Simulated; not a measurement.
# Magnetic state of CrClO from several starts, part 2 of 2

Aim: find out whether CrClO carries moments, and which collinear order costs least.

Plane-wave spin-polarised DFT; first run at PBE with U = 3.5 eV on Cr d; each input names its own settings.

So far, largest site moment (μB): step 2 (run 1 (ferro ++)) 2.49; step 3 (run 2 (antiferro +−)) 2.46; step 4 (run 3 (antiferro q=(1/2,0,0) +−+−)) 2.46.

### Step 5. Run 4 (antiferro q=(0,1/2,0) +−+−)

Level of this step: PBE with U = 3.5 eV on Cr d; plane-wave spin-polarised DFT, collinear, default PAW files, self-consistent single point.

A self-consistent run from these starting moments shows which magnetic state they lead to.

The shells start from the occupation matrices of the lowest run so far, in the hope that the orders share one orbital state.

The cell is doubled to 12 atoms to hold this order.

This run holds the same structure in another cell (a 6.380 → 3.190 Å, b 3.867 → 7.733 Å).

The input, input.yaml:

```yaml
crystal:
  lattice:
    - [3.19007562, 0.0, 0.0]
    - [0.0, 7.73312108, 0.0]
    - [0.0, 0.0, 7.95246044]
  atoms:
    - { symbol: Cr, position: [0.0, 0.0, 0.10604032], spin: 3.0 }
    - { symbol: Cr, position: [0.0, 0.5, 0.10604032], spin: -3.0 }
    - { symbol: Cr, position: [0.5, 0.25, 0.89395968], spin: 3.0 }
    - { symbol: Cr, position: [0.5, 0.75, 0.89395968], spin: -3.0 }
    - { symbol: Cl, position: [0.0, 0.25, 0.68142194] }
    - { symbol: Cl, position: [0.0, 0.75, 0.68142194] }
    - { symbol: Cl, position: [0.5, 0.0, 0.31857806] }
    - { symbol: Cl, position: [0.5, 0.5, 0.31857806] }
    - { symbol: O, position: [0.5, 0.0, 0.9478179] }
    - { symbol: O, position: [0.5, 0.5, 0.9478179] }
    - { symbol: O, position: [0.0, 0.25, 0.0521821] }
    - { symbol: O, position: [0.0, 0.75, 0.0521821] }
magnetization:
  spin_polarized: true
kpoints:
  mp_grid: { grid: [10, 4, 4] }
hamiltonian:
  xc: pbe
  hubbard:
    occupation_matrices:
      a0_more:
        matrix:
          - [0.8558, 0.0, 0.0, -0.2597, 0.0]
          - [0.0, 0.3773, 0.0, 0.0, 0.0]
          - [0.0, 0.0, 0.9814, 0.0, 0.0]
          - [-0.2597, 0.0, 0.0, 0.4763, 0.0]
          - [0.0, 0.0, 0.0, 0.0, 0.9873]
      a0_less:
        matrix:
          - [0.1024, 0.0, 0.0, 0.056, 0.0]
          - [0.0, 0.2377, 0.0, 0.0, 0.0]
          - [0.0, 0.0, 0.0822, 0.0, 0.0]
          - [0.056, 0.0, 0.0, 0.1948, 0.0]
          - [0.0, 0.0, 0.0, 0.0, 0.0776]
      a1_more:
        matrix:
          - [0.8558, 0.0, 0.0, -0.2597, 0.0]
          - [0.0, 0.3773, 0.0, 0.0, 0.0]
          - [0.0, 0.0, 0.9814, 0.0, 0.0]
          - [-0.2597, 0.0, 0.0, 0.4763, 0.0]
          - [0.0, 0.0, 0.0, 0.0, 0.9873]
      a1_less:
        matrix:
          - [0.1024, 0.0, 0.0, 0.056, 0.0]
          - [0.0, 0.2377, 0.0, 0.0, 0.0]
          - [0.0, 0.0, 0.0822, 0.0, 0.0]
          - [0.056, 0.0, 0.0, 0.1948, 0.0]
          - [0.0, 0.0, 0.0, 0.0, 0.0776]
    sites:
      - { site: 0, l: d, u_eff: 3.5, starting_ns: [{ spin: up, occupation_matrix: a0_more }, { spin: down, occupation_matrix: a0_less }] }
      - { site: 1, l: d, u_eff: 3.5, starting_ns: [{ spin: up, occupation_matrix: a0_less }, { spin: down, occupation_matrix: a0_more }] }
      - { site: 2, l: d, u_eff: 3.5, starting_ns: [{ spin: up, occupation_matrix: a1_more }, { spin: down, occupation_matrix: a1_less }] }
      - { site: 3, l: d, u_eff: 3.5, starting_ns: [{ spin: up, occupation_matrix: a1_less }, { spin: down, occupation_matrix: a1_more }] }
scf:
  occupations: { method: fermi_dirac, width: 0.1 }
  lower_state_search: "off"
checkpoint:
  write: ground.run
  compress: false
  write_wavefunctions: false
  write_every: 100000
```

Run with:

```console
> dft run input.yaml --threads 4 --pin off --max-ram 8192MiB --backend cpu --events-out ev --progress --plain --runs-dir out
```

Numbers of over 12 decimals in the logs are rounded to 6 here.

What it wrote:

```text
[...]
Crystal: 12 atoms, lattice volume = 196.181 Å³
Basis set: ecut = 420 eV, 3849 PW (Γ)
Bands: 72, of which v1, the nominal top of the filled ones, is band 54 counted from 1 (53 counted from 0)
Symmetry: 4 space group operations
[...]
k-points: 60 of 160
[...]
Starting moments: Σ|m| = 12 μB on 4 of 12 sites
[...]
Free energy (F): -20099.757845 eV
[...]
Internal energy: -20099.757838 eV  (E = F + TS)
E sigma→0 (E₀):  -20099.757842 eV
Entropy (-TS):   -0.000008 eV (-0.001 meV/atom)
Fermi energy:    6.762082 eV
[...]
--- Specified on-site occupations, and those of the state reported ---
  electrons in the specified blocks: 17.4912 specified, 17.4814 found
[...]
Occupation matrices written to <dir>
[key lines of the parts left out:]
SCF converged after 15 iterations
Magnetization: 0.0000 μB (54.0000 up, 54.0000 down)
```

It took 17 s on 4 threads of Arm Neoverse V2, shared host; peak memory 1.6 GiB.

The run ends antiferromagnetic, with moments up to 2.45 μB, 10.2 meV an atom above the first run in free energy.

### Step 6. Run 5 (antiferro q=(1/2,1/2,0) +−+−)

The density is converged from the given moments; the state reached depends on that start.

The shells start from the occupation matrices of the lowest run so far, in the hope that the orders share one orbital state.

This order needs a doubled cell of 12 atoms.

This run holds the same structure in another cell (a 3.190 → 6.380 Å, b 7.733 → 5.013 Å, γ 90.0 → 50.5°).

input.yaml, the sections that differ from step 5:

```yaml
crystal:
  lattice:
    - [6.38015124, 0.0, 0.0]
    - [3.19007562, 3.86656054, 0.0]
    - [0.0, 0.0, 7.95246044]
  atoms:
    - { symbol: Cr, position: [0.0, 0.0, 0.10604032], spin: 3.0 }
    - { symbol: Cr, position: [0.5, 0.0, 0.10604032], spin: -3.0 }
    - { symbol: Cr, position: [0.0, 0.5, 0.89395968], spin: 3.0 }
    - { symbol: Cr, position: [0.5, 0.5, 0.89395968], spin: -3.0 }
    - { symbol: Cl, position: [0.75, 0.5, 0.68142194] }
    - { symbol: Cl, position: [0.25, 0.5, 0.68142194] }
    - { symbol: Cl, position: [0.25, 0.0, 0.31857806] }
    - { symbol: Cl, position: [0.75, 0.0, 0.31857806] }
    - { symbol: O, position: [0.25, 0.0, 0.9478179] }
    - { symbol: O, position: [0.75, 0.0, 0.9478179] }
    - { symbol: O, position: [0.75, 0.5, 0.0521821] }
    - { symbol: O, position: [0.25, 0.5, 0.0521821] }
kpoints:
  mp_grid: { grid: [6, 8, 4] }
# magnetization, hamiltonian, scf, checkpoint: as in step 5
```

What it wrote:

```text
[...]
Crystal: 12 atoms, lattice volume = 196.181 Å³
Basis set: ecut = 420 eV, 3845 PW (Γ)
Bands: 72, of which v1, the nominal top of the filled ones, is band 54 counted from 1 (53 counted from 0)
Symmetry: 4 space group operations
[...]
k-points: 78 of 192
[...]
Starting moments: Σ|m| = 12 μB on 4 of 12 sites
[...]
Free energy (F): -20099.742350 eV
[...]
Internal energy: -20099.742347 eV  (E = F + TS)
E sigma→0 (E₀):  -20099.742348 eV
Entropy (-TS):   -0.000003 eV (-0.000 meV/atom)
Fermi energy:    6.742909 eV
[...]
--- Specified on-site occupations, and those of the state reported ---
  electrons in the specified blocks: 17.4912 specified, 17.4866 found
[...]
Occupation matrices written to <dir>
[key lines of the parts left out:]
SCF converged after 17 iterations
Magnetization: -0.0000 μB (54.0000 up, 54.0000 down)
```

It took 56 s on 4 threads; peak memory 2 GiB; 3.7 min of CPU time.

The run ends antiferromagnetic, with moments up to 2.44 μB, 11.5 meV an atom above the first run in free energy.

### Step 7. Energies of the orders

Lowest of the starts tried; no proof of the ground state. Ranking, by row:

| typed order | final state | order kept | energy over the lowest (meV an atom) | energy (meV a magnetic atom) | largest moment (μB) | net moment (μB a cell) | atoms |
| --- | --- | --- | --- | --- | --- | --- | --- |
| ferro ++ | ferromagnetic | yes | 0 | 0 | 2.49 | 6 | 6 |
| antiferro q=(1/2,0,0) +-+- | antiferromagnetic | yes | 4.189 | 12.57 | 2.465 | 0 | 12 |
| antiferro +- | antiferromagnetic | yes | 5.323 | 15.97 | 2.461 | 0 | 6 |
| antiferro q=(0,1/2,0) +-+- | antiferromagnetic | yes | 10.16 | 30.49 | 2.452 | 0 | 12 |
| antiferro q=(1/2,1/2,0) +-+- | antiferromagnetic | yes | 11.45 | 34.36 | 2.441 | 0 | 12 |

### Step 8. Check by the couplings

Couplings from a run on the lowest state (constrained moments), the nearest shells, then any above a tenth of the largest J:

| pair | distance (Å) | mean J (meV) | range within the shell (meV) |
| --- | --- | --- | --- |
| Cr–Cr | 3.02 | 2.63 | 0 |
| Cr–Cr | 3.19 | 1.54 | 0 |
| Cr–Cr | 3.87 | 5.82 | 0 |
| Cr–Cr | 5.01 | 0.0230 | 0 |
| Cr–Cr | 5.43 | 0.0042 | 0 |
| Cr–Cr | 6.25 | 0.0407 | 0 |
| Cr–Cr | 6.38 | -0.254 | 0 |
| Cr–Cr | 6.75 | 0.0106 | 0 |

With E = −Σ J e·e over ordered pairs, summed pair by pair out to 11.63 Å, the orders cost (meV a magnetic atom):

| typed order | self-consistent | from the couplings |
| --- | --- | --- |
| ferro ++ | 0.0 | 0.0 |
| antiferro q=(1/2,0,0) +-+- | 12.6 | 17.1 |
| antiferro +- | 16.0 | 21.5 |
| antiferro q=(0,1/2,0) +-+- | 30.5 | 34.2 |
| antiferro q=(1/2,1/2,0) +-+- | 34.4 | 40.2 |

### Step 9. Summary of results

```json
{
  "lowest state found": "ferromagnetic (typed ferro ++)",
  "largest site moment in that state": "2.49 μB",
  "net moment a cell in that state": "6 μB",
  "next state": "antiferromagnetic, 12.6 meV a magnetic atom higher"
}
```

**Reading.** Of the runs that finished, the ferromagnetic state from the start «ferro ++» lies lowest, with moments up to 2.49 μB, 13 meV a magnetic atom below the next, an antiferromagnetic state. The moments on Cr change by no more than 2 % between the orders, so they keep their size. The couplings rank the orders as the self-consistent runs do; the largest miss is 5.89 meV, on an order at 34.4 meV.

What this leaves open: The k meshes of the cells are not all equivalent, which blurs small differences. Only 5 distinct collinear end states were compared; further patterns, canted and longer-period orders are not in the ranking. The cell is a computed entry of a database, at its computed volume; whether it is the phase that this substance takes at low temperature was not checked, so the results belong to this structure alone.

[Logs and program files are shortened in this print: banners, set-up blocks, solver, clock and traceback lines can be left out without a mark of their own.]

[Logs are printed without paths, hosts, clocks, repeated set-up lines and the standing remarks that a program may print on its own settings, such as how far it seeks lower states.]

[Hosts, paths, dates, database ids (printed as entryN), source tags and the programs' standing remarks are cut or masked in the printed files.]

[Where a cell is said to come from a database of computed structures, the database is the Materials Project.]
